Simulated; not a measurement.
G0W0 rungs for PbI2 (P6_3mc).

Symmetry: P6_3mc, No. 186, hexagonal system. Conventional cell: a = 4.557 Å, b = 4.557 Å, c = 13.958 Å, α = 90.00°, β = 90.00°, γ = 120.00°. Pb has 6 I at 3.22 Å nearest. Nearest to I lie 3 Pb at 3.22 Å. Nearest to I lie 3 Pb at 3.22 Å. Farther neighbours and most contacts between anions are not listed.

```xyz
6
Lattice="4.5570 0.0000 0.0000 -2.2785 3.9465 0.0000 0.0000 0.0000 13.9580" Properties=species:S:1:pos:R:3 pbc="T T T"
Pb    0.0000    2.6310    0.0000
Pb    2.2785    1.3155    6.9790
I     0.0000    2.6310    5.1226
I     2.2785    1.3155   12.1016
I     0.0000    0.0000    8.8354
I     0.0000    0.0000    1.8564
```

The cell and positions come from the Crystallography Open Database and are kept as given unless a step says otherwise. This is not the form that PbI2 usually takes at ambient conditions. Spin-orbit coupling is left out unless a run names it. PAW set soft_2, made with PBE.

Runs so far (start LDA, default PAW files, 6×6×2 mesh). Times are wall times on 1 × NVIDIA H100 80GB HBM3 (shared by 3 runs) with 3 threads of AMD EPYC 7R13 (Zen 3), shared host, good to a factor of about two.

```
bands summed  cutoff (eV)  gap on the mesh (eV)  time
         255           51                 2.872  30 s
         635          102                 3.037  98 s
```

What should the next rung give, with 1311 bands and screening to 170 eV, and where is the limit?

The error falls about as one over the bands when the cutoff rises with them. A line through the two highest rungs given predicts 3.095 eV; the run gave 3.128 eV, a miss of 0.033 eV, so the law fails here: the steps don't follow it yet. The two highest rungs put the limit near 3.212 eV, the pair below near 3.149 eV; neither can be trusted until a further rung is run.

Gaps are over the mesh's points; an edge off the mesh would be missed. Limits: not at the basis limit; no spin-orbit coupling.

[Paths, hosts, dates, memory and timing lines, banners, echoed tables and standing remarks are left out of the program output.]

[Logs are printed without paths, hosts, clocks, repeated set-up lines and the standing remarks that a program may print on its own settings, such as how far it seeks lower states.]

[Runs of the session that timed out or met a known fault of the program may be left out.]

[Cells called generated may have been cut or substituted from an entry of the Crystallography Open Database or the Materials Project.]

[Hosts, paths, dates, database ids (printed as entryN), source tags and the programs' standing remarks are cut or masked in the printed files.]
